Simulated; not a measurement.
# Angle-resolved view of monolayer TlF, part 3 of 4

Aim: the bands that angle-resolved photoemission would see on monolayer TlF, and the vacuum level. Spin–orbit coupling is left out of the bands unless a step names it.

DFT, LDA, plane-wave PAW, default files, scalar-relativistic.

So far, gap on the k-mesh (eV): step 2 (the crystal that the slab is cut from) 1.60.

## 4. Bands by layer (continued)

A(k,E), middle over k along the path and E. Zero: valence-band maximum.

Ten even steps from '_' (0.01 eV⁻¹) to '@' (3.04 eV⁻¹), each cell a mean:
```
......__________________....................::..............
....__......________..................____________..........
::::......................::::::::..__________________::::::
______....__________......________....______________::..____
____________..__..____________________....______::..________
________________________________________....::::____________
____________________________________________________________
____________________________________________________________
____________________________________________________________
____________________________________________________________
____________________________________________________________
......____________....................::::::--::::..........
........::..............................__________..........
____..______________________________________________________
::..........______............::::::::--------------::::::::
********++++++++**++++++**##****######%%@@@@@@@@@@%%****##**
::::----====++++======--::::::::----::..__________..------::
____......::==++==--::......________________________________
..::::------..__..::::--::::::::..________________________..
----::......______......::::::----====================++==--
______________________________________............__________
____________________________________________________________
```
Columns: k along the path (Å⁻¹) from 0 to 2.42; rows upwards: E (eV) from -5.94 to 6.48.

A(k,E), bottom over k along the path and E. Zero: valence-band maximum.

Ten even steps from '0' (0.01 eV⁻¹) to '9' (1.99 eV⁻¹), each cell a mean:
```
866210000001237655554464565659
353665444458775565520000035553
776445567555577774000000000777
001343222343200014520000028300
000001222210000000355202871000
000000000000000000014697100000
000000000000000000000000000000
000000000000000000000000000000
000000000000000000000000000000
000000000000000000000000000000
000000000000000000000000000000
332222222333333433456788743444
323343333333232233321000123333
011000000000110000000000000000
000000000000000000010001110000
323222222222233333333443433333
111122232222101111100000001111
000001232210000000000000000000
112332111222222210000000000001
332111111112222333444333434443
000000000000000000011111100000
000000000000000000000000000000
```
Columns: k along the path (Å⁻¹) from 0 to 2.42; rows upwards: E (eV) from -5.94 to 6.48.

Peaks of A(k,E) at the labelled points: for each region the eleven nearest the zero at most, each over 6 % of that point's highest, and the highest may be left out; weight and spread sum the levels within three half widths or 0.3 eV, so near peaks share levels. Peaks of the spectral function, the first 40 of 156 rows:

```
point  weight on  E (eV)  A (1/eV)  weight near the peak  rms spread of levels (eV)
    X      total   -4.64     12.81                     2                          0
    X      total   -4.28     13.03                     2                          0
    X      total   -3.04      12.8                     2                          0
    X      total   -2.48     13.97                     4                      0.086
    X      total    -2.3     13.72                     4                      0.086
    X      total   -1.96     13.18                     2                          0
    X      total   -0.78      12.8                     2                          0
    X      total   -0.16     12.67                     2                          0
    X      total    5.18     13.17                     4                      0.109
    X      total     5.4     13.35                     4                      0.109
    X      total    6.08     13.05                     2                          0
    X        top   -4.64     4.116                 0.643                          0
    X        top   -4.28     4.175                 0.641                          0
    X        top   -3.04     3.534                 0.552                          0
    X        top   -2.48      4.03                 1.146                      0.086
    X        top    -2.3       3.9                 1.146                      0.086
    X        top   -1.96     3.558                 0.538                          0
    X        top   -0.78     4.482                   0.7                          0
    X        top   -0.16       4.8                 0.759                          0
    X        top    5.18     5.174                 1.472                      0.109
    X        top     5.4     4.594                 1.472                      0.109
    X        top    6.08     5.577                 0.857                          0
    X     middle   -4.64     3.355                 0.525                          0
    X     middle   -4.28     3.191                 0.489                          0
    X     middle   -3.04     3.311                 0.516                          0
    X     middle   -2.48     4.513                 1.125                      0.085
    X     middle    -2.3     3.283                 1.125                      0.085
    X     middle   -1.96     3.888                 0.593                          0
    X     middle   -0.78     1.976                 0.308                          0
    X     middle   -0.16     2.051                 0.323                          0
    X     middle    5.18     1.872                 0.744                      0.106
    X     middle     5.4     3.041                 0.744                      0.106
    X     middle    6.08     1.179                 0.178                          0
    X     bottom   -4.64      2.21                 0.346                          0
    X     bottom   -4.28     1.918                 0.294                          0
    X     bottom   -3.04     0.898                 0.139                          0
    X     bottom   -2.48     1.676                 0.369                      0.081
    X     bottom    -2.3      0.88                 0.369                      0.081
    X     bottom   -1.96     0.858                 0.128                          0
    X     bottom   -0.78     2.502                 0.391                          0
```

The DOS has structure finer than the step of the table below, so its rows give means over 1 eV, whole bins alone (the curve runs from -22.5 to 6.79 eV). Peaks (eV: height): total -20.5: 27.7, -8.5: 99.3, -2.1: 18.0; Tl 5d -8.5: 98.2; F 2p -4.8: 5.18, -2.1: 17.0, -0.1: 4.26; Tl 6s -4.8: 5.42, -0.1: 5.49; Tl 6p -20.5: 1.66, 3.9: 3.16, 4.7: 6.42, 6.4: 6.24.

Table of DOS by E, zero at the valence-band maximum; means over each step; values in states/eV/cell:

```csv
E (eV),total,Tl 5d,F 2p,Tl 6s,Tl 6p,F 2s
-22,0,0,0,0,0,0
-21,4.63,0.0233,0.00107,0.0527,0.346,4.20
-20,3.37,0.0254,6.7e-4,0.0137,0.174,3.15
-19,0,0,0,0,0,0
-18,0,0,0,0,0,0
-17,0,0,0,0,0,0
-16,0,0,0,0,0,0
-15,0,0,0,0,0,0
-14,0,0,0,0,0,0
-13,0,0,0,0,0,0
-12,0,0,0,0,0,0
-11,0,0,0,0,0,0
-10,0,0,0,0,0,0
-9,26.6,26.0,0.447,0.0328,0.0497,0.0204
-8,13.4,13.3,0.0696,0.00673,0.0136,0.0302
-7,0,0,0,0,0,0
-6,0,0,0,0,0,0
-5,4.00,0.0774,1.88,1.84,0.167,0.0289
-4,3.99,0.0702,1.93,1.52,0.363,0.0914
-3,6.05,0.158,5.01,0.175,0.663,0.00755
-2,10.4,0.243,9.54,0.125,0.462,0.0115
-1,2.11,0.0126,1.19,0.657,0.220,0.0185
0,5.41,0.0153,2.17,2.60,0.580,0.0151
1,0,0,0,0,0,0
2,0,0,0,0,0,0
3,0.120,1.3e-4,0.00633,0.00135,0.101,0.00862
4,2.67,0.00648,0.188,0.0753,2.17,0.144
5,5.23,0.0121,0.377,0.321,4.15,0.147
6,6.17,0.0128,0.463,0.302,4.54,0.0353
```

This run's widths, added to any smearing of the DOS itself: Gaussian 0.15 eV, Lorentzian 0.05 eV plus 0.08 an eV of depth. Intensity against binding energy, zero at the valence-band maximum; values in % of the maximum within 13 eV:

| binding energy (eV) | 21.2 eV | 40.8 eV | 60 eV | 1486.7 eV | 5414.7 eV |
| --- | --- | --- | --- | --- | --- |
| -1 | 0.677 | 0.271 | 0.318 | 0.211 | 0.217 |
| 0 | 28.8 | 3.87 | 5.63 | 2.52 | 4.16 |
| 1 | 10.1 | 1.73 | 2.43 | 0.741 | 0.835 |
| 2 | 86.4 | 13.9 | 20.1 | 2.87 | 1.82 |
| 3 | 34.8 | 5.86 | 8.28 | 1.74 | 1.51 |
| 4 | 17.5 | 3.32 | 4.49 | 2.08 | 2.57 |
| 5 | 13.9 | 3.28 | 4.21 | 2.38 | 2.94 |
| 6 | 1.41 | 2.55 | 2.65 | 2.45 | 2.48 |
| 7 | 0.579 | 6.23 | 6.28 | 6.20 | 6.20 |
| 8 | - | 37.3 | 37.3 | 37.3 | 37.3 |
| 9 | - | 53.8 | 53.8 | 53.8 | 53.8 |
| 10 | - | 7.55 | 7.57 | 7.56 | 7.55 |
| 11 | - | 2.67 | 2.68 | 2.68 | 2.67 |
| 12 | - | 1.35 | 1.37 | 1.38 | 1.36 |
| 13 | - | 0.817 | 0.835 | 0.857 | 0.833 |
| 14 | - | 0.550 | 0.572 | 0.607 | 0.575 |
| 15 | - | 0.400 | 0.428 | 0.481 | 0.437 |
| 16 | - | 0.310 | 0.349 | 0.433 | 0.368 |
| 17 | - | 0.258 | 0.319 | 0.460 | 0.354 |
| 18 | - | 0.240 | 0.351 | 0.619 | 0.421 |
| 19 | - | 0.287 | 0.543 | 1.18 | 0.715 |
| 20 | - | 0.547 | 1.32 | 3.26 | 1.85 |
| 21 | - | 0.548 | 1.36 | 3.41 | 1.93 |
| 22 | - | 0.237 | 0.506 | 1.18 | 0.692 |

Maxima picked by a test of local sharpness, so broad peaks and shoulders can be missing; peaks within 0.45 eV of a curve's cut are left out. Valence peaks, by row:

| photon energy (eV) | binding energy (eV) | height (% of the maximum within 13 eV) | main shell | its share (%) |
| --- | --- | --- | --- | --- |
| 21.2 | 4.639 | 24.48 | F 2p | 88.21 |
| 21.2 | 2.139 | 100 | F 2p | 98.46 |
| 21.2 | 1.139 | 12.21 | F 2p | 93.52 |
| 21.2 | 0.1394 | 37.16 | F 2p | 82.05 |
| 40.8 | 8.589 | 100 | Tl 5d | 99.52 |
| 40.8 | 4.639 | 4.623 | F 2p | 68.62 |
| 40.8 | 2.139 | 15.95 | F 2p | 90.61 |
| 40.8 | 0.1394 | 4.95 | F 2p | 90.37 |
| 60 | 8.589 | 100 | Tl 5d | 99.26 |
| 60 | 4.639 | 6.25 | F 2p | 76.02 |
| 60 | 2.139 | 23.14 | F 2p | 93.55 |
| 60 | 0.1394 | 7.223 | F 2p | 92.76 |
| 1487 | 20.54 | 4.363 | F 2s | 94.95 |
| 1487 | 8.589 | 100 | Tl 5d | 99.84 |
| 5415 | 8.589 | 100 | Tl 5d | 99.89 |
| 5415 | 0.1394 | 5.376 | Tl 6s | 84.7 |

From the valence-band maximum. Planar mean, electrostatic potential against z:

```
z (Å)  planar mean, electrostatic potential (eV)
    0                                       6.09
    1                                       6.09
    2                                       6.09
    3                                       6.09
    4                                       6.09
    5                                       6.07
    6                                       5.75
    7                                     0.0580
    8                                      -7.38
    9                                       4.49
   10                                      -3.68
   11                                      -4.89
   12                                       4.88
   13                                       6.02
   14                                       6.09
   15                                       6.09
   16                                       6.09
   17                                       6.09
```

The intensity has structure finer than the step of the table below, so its rows give means over 1 eV, whole bins alone (the curve runs from -22.5 to 1.39 eV). Peaks (eV: height): F K -2.2: 99.8, -0.2: 30.0; F K, E along x -2.1: 104; F K, E along y -2.2: 99.2; F K, E along z -2.4: 105, -0.3: 37.0.

Shapes are the site's partial DOS without matrix elements, which overweights lines from ligand s bands. Intensity against emission energy less the core level's binding energy, zero at the valence-band maximum; means over each step; values in % of the unpolarised maximum:

| emission energy less the core level's binding energy (eV) | F K | F K, E along x | F K, E along y | F K, E along z |
| --- | --- | --- | --- | --- |
| -22 | 0.0413 | 0.0389 | 0.0402 | 0.0447 |
| -21 | 0.0486 | 0.0440 | 0.0462 | 0.0556 |
| -20 | 0.0540 | 0.0494 | 0.0517 | 0.0610 |
| -19 | 0.0584 | 0.0555 | 0.0571 | 0.0625 |
| -18 | 0.0659 | 0.0634 | 0.0649 | 0.0693 |
| -17 | 0.0761 | 0.0733 | 0.0751 | 0.0797 |
| -16 | 0.0894 | 0.0861 | 0.0883 | 0.0938 |
| -15 | 0.107 | 0.103 | 0.106 | 0.113 |
| -14 | 0.131 | 0.126 | 0.130 | 0.139 |
| -13 | 0.167 | 0.158 | 0.164 | 0.178 |
| -12 | 0.224 | 0.210 | 0.220 | 0.242 |
| -11 | 0.336 | 0.309 | 0.328 | 0.371 |
| -10 | 0.685 | 0.608 | 0.662 | 0.784 |
| -9 | 2.48 | 2.11 | 2.37 | 2.95 |
| -8 | 1.94 | 1.64 | 1.84 | 2.33 |
| -7 | 1.26 | 1.14 | 1.22 | 1.42 |
| -6 | 2.62 | 2.30 | 2.51 | 3.05 |
| -5 | 15.0 | 12.5 | 14.2 | 18.3 |
| -4 | 20.3 | 20.1 | 21.0 | 19.7 |
| -3 | 46.7 | 47.6 | 46.1 | 46.3 |
| -2 | 72.3 | 77.0 | 72.4 | 67.6 |
| -1 | 18.1 | 19.8 | 19.7 | 14.8 |
| 0 | 19.4 | 16.7 | 18.9 | 22.7 |

Window up to 6.8 eV. Shell moments, by row:

| element | shell | occupied states an atom | centre of occupied part (eV) | rms width of occupied part (eV) | centre up to the window's top (eV) | rms width up to the window's top (eV) |
| --- | --- | --- | --- | --- | --- | --- |
| Tl | 6s | 1.756 | -2.64 | 2.746 | -1.857 | 3.545 |
| Tl | 6p | 0.7596 | -5.507 | 7.028 | 3.125 | 5.448 |
| Tl | 5d | 9.987 | -8.508 | 0.824 | -8.497 | 0.9149 |
| F | 2s | 1.895 | -20.06 | 2.745 | -18.99 | 5.687 |
| F | 2p | 5.563 | -2.584 | 1.528 | -2.207 | 2.26 |

Shapes are the site's partial DOS without matrix elements, which overweights lines from ligand s bands. Emission peaks, by row:

```
          line  energy (eV)  height (%)
           F K       -4.489       23.96
           F K       -2.239         100
           F K      -0.2394       30.11
F K, E along x       -4.389       22.23
F K, E along x       -2.139       104.8
F K, E along x      -0.1894       25.18
F K, E along y       -4.439       23.65
F K, E along y       -2.189       99.73
F K, E along y      -0.1894       28.69
F K, E along z       -4.639       27.54
F K, E along z       -2.389       105.4
F K, E along z      -0.2894       37.12
```

Table of broadened DOS, unweighted empty DOS by E, zero at the valence-band maximum; read off at these points:

| E (eV) | broadened DOS, unweighted empty DOS (states/eV/cell) |
| --- | --- |
| 2.50 | 4.3e-5 |
| 2.75 | 0.00235 |
| 3.00 | 0.0465 |
| 3.25 | 0.328 |
| 3.50 | 1.11 |
| 3.75 | 2.12 |
| 4.00 | 2.59 |
| 4.25 | 3.35 |
| 4.50 | 5.17 |
| 4.75 | 5.94 |
| 5.00 | 5.15 |
| 5.25 | 4.34 |
| 5.50 | 4.25 |
| 5.75 | 4.81 |
| 6.00 | 5.98 |

The spectra weight each projected shell by its atomic cross section (Dirac–Hartree–Slater) and angular factor, for unpolarised light with the analyser at 60° from the beam. Broadening, on top of any smearing of the DOS itself: a Gaussian of 0.15 eV and a Lorentzian of 0.05 eV plus 0.08 times the binding energy (full widths), Fermi edge at 77 K. Each atom is damped by exp[−depth/(λ cos θ)], θ = 45° from the normal, λ from the universal curve. Curves are cut 10 eV under the photon energy, above any shell that the free atom's threshold puts out of reach, or at the lower edge of the window: 7.5 eV at 21.2 eV, 22.5 eV at 40.8 eV, 22.5 eV at 60 eV, 22.5 eV at 1486.7 eV and 22.5 eV at 5414.7 eV. Dipole terms alone, which is rough above 3 keV; no background, satellites or final-state effects.

How the area divides among the shells (%):

```csv
shell,21.2 eV,40.8 eV,60 eV,1486.7 eV,5414.7 eV
Tl 6s,3.2,0.1,0.1,2.1,4.4
Tl 6p,3.5,0.2,0.1,0.4,0.8
Tl 5d,0.0,83.3,76.0,88.4,90.5
F 2s,0.0,0.8,2.4,7.3,4.0
F 2p,93.3,15.6,21.4,1.8,0.3
```

Cross sections used, in Mb an electron:

```
shell  21.2 eV  40.8 eV  60 eV  1486.7 eV  5414.7 eV
Tl 6s     0.21    0.022  0.017     4.1e-4     4.6e-5
Tl 6p     0.60     0.11  0.036     1.9e-4     2.0e-5
Tl 5d        -      4.7    2.0     0.0032     1.7e-4
 F 2s        -     0.25   0.35     0.0014     4.0e-5
 F 2p      2.0      1.6    1.1     1.3e-4     1.0e-6
```

Regions along c: top from 10.1 to 14.7 Å, middle from 8.5 to 9.9 Å, bottom from 3.7 to 7.9 Å. The top region's edge passes close to a layer, so the weights are only a guide.

States with weight above 0.08 nearest the zero at X of the zone, within the window kept, -4.8 to 6.5 eV (levels that the program groups as degenerate share a row):

```
E (eV)  weight, total  weight, top  weight, middle  weight, bottom
 -4.63           2.00         0.64            0.53            0.35
 -4.28           2.00         0.64            0.49            0.29
 -3.04           2.00         0.55            0.52            0.14
 -2.48           2.00         0.58            0.66            0.25
 -2.31           2.00         0.57            0.46            0.12
 -1.96           2.00         0.54            0.59            0.13
 -0.78           2.00         0.70            0.31            0.39
 -0.17           2.00         0.76            0.32            0.49
  5.19           2.00         0.79            0.28            0.66
  5.41           2.00         0.68            0.47            0.56
```

States with weight above 0.08 nearest the zero at Γ of the zone, within the window kept, -4.8 to 6.5 eV (levels that the program groups as degenerate share a row):

| E (eV) | weight, total | weight, top | weight, middle | weight, bottom |
| --- | --- | --- | --- | --- |
| -2.79 | 1.00 | 0.31 | 0.29 | 0.17 |
| -2.63 | 1.00 | 0.27 | 0.25 | 0.04 |
| -2.61 | 1.00 | 0.29 | 0.20 | 0.06 |
| -2.52 | 1.00 | 0.27 | 0.30 | 0.07 |
| -2.51 | 1.00 | 0.30 | 0.23 | 0.08 |
| -2.19 | 1.00 | 0.28 | 0.24 | 0.05 |
| -2.13 | 1.00 | 0.28 | 0.22 | 0.03 |
| -0.59 | 1.00 | 0.36 | 0.24 | 0.21 |
| -0.35 | 1.00 | 0.37 | 0.14 | 0.30 |
| -0.28 | 1.00 | 0.42 | 0.14 | 0.27 |

States with weight above 0.08 nearest the zero at Y of the zone, within the window kept, -4.8 to 6.5 eV (levels that the program groups as degenerate share a row):

| E (eV) | weight, total | weight, top | weight, middle | weight, bottom |
| --- | --- | --- | --- | --- |
| -2.43 | 1.00 | 0.26 | 0.35 | 0.15 |
| -2.43 | 1.00 | 0.32 | 0.35 | 0.13 |
| -2.29 | 1.00 | 0.20 | 0.22 | 0.06 |
| -2.29 | 1.00 | 0.37 | 0.22 | 0.03 |
| -2.00 | 1.00 | 0.21 | 0.30 | 0.08 |
| -1.99 | 1.00 | 0.33 | 0.30 | 0.06 |
| -0.71 | 1.00 | 0.24 | 0.15 | 0.23 |
| -0.71 | 1.00 | 0.45 | 0.15 | 0.15 |
| -0.14 | 1.00 | 0.30 | 0.16 | 0.30 |
| -0.14 | 1.00 | 0.47 | 0.16 | 0.20 |

States with weight above 0.08 nearest the zero at S of the zone, within the window kept, -4.8 to 6.5 eV (levels that the program groups as degenerate share a row):

| E (eV) | weight, total | weight, top | weight, middle | weight, bottom |
| --- | --- | --- | --- | --- |
| -4.82 | 2.00 | 0.55 | 0.50 | 0.34 |
| -4.81 | 2.00 | 0.72 | 0.50 | 0.26 |
| -2.28 | 2.00 | 0.46 | 0.69 | 0.26 |
| -2.28 | 2.00 | 0.65 | 0.69 | 0.19 |
| -2.02 | 2.00 | 0.19 | 0.48 | 0.13 |
| -2.02 | 2.00 | 0.89 | 0.48 | 0.04 |
| -0.04 | 2.00 | 0.31 | 0.26 | 0.80 |
| -0.04 | 2.00 | 1.20 | 0.26 | 0.19 |
| 3.50 | 2.00 | 0.28 | 0.25 | 1.03 |
| 3.50 | 2.00 | 1.38 | 0.25 | 0.20 |

The largest force component on a free atom is 0.047 eV/Å, a little over the usual target of 0.03 eV/Å.

Wall times of the underlying runs (TlF, 8 atoms, cutoff 420 eV), all on 4 threads of AMD EPYC 9R14 (Zen 4), shared host:

| run | level | k-mesh | dense mesh | wall time |
| --- | --- | --- | --- | --- |
| SCF, fields at the nuclei and DOS | LDA | 6×6×6 | 8×8×8 | 19 s |
| relaxation of atoms | LDA+D3(BJ) | 4×4×1 | – | 11 s |
| SCF, states at listed k-points, fields at the nuclei and DOS | LDA | 6×6×1 | – | 21 s |

(Part 3 of 4 ends here.)

[Logs are printed without paths, hosts, clocks, repeated set-up lines and the standing remarks that a program may print on its own settings, such as how far it seeks lower states.]

[Hosts, paths, dates, database ids (printed as entryN), source tags and the programs' standing remarks are cut or masked in the printed files.]

[Maps of the electrostatic potential energy from the program leave out the sawtooth potential of an applied field or a dipole correction, so their vacuum need not be flat; work functions include it.]
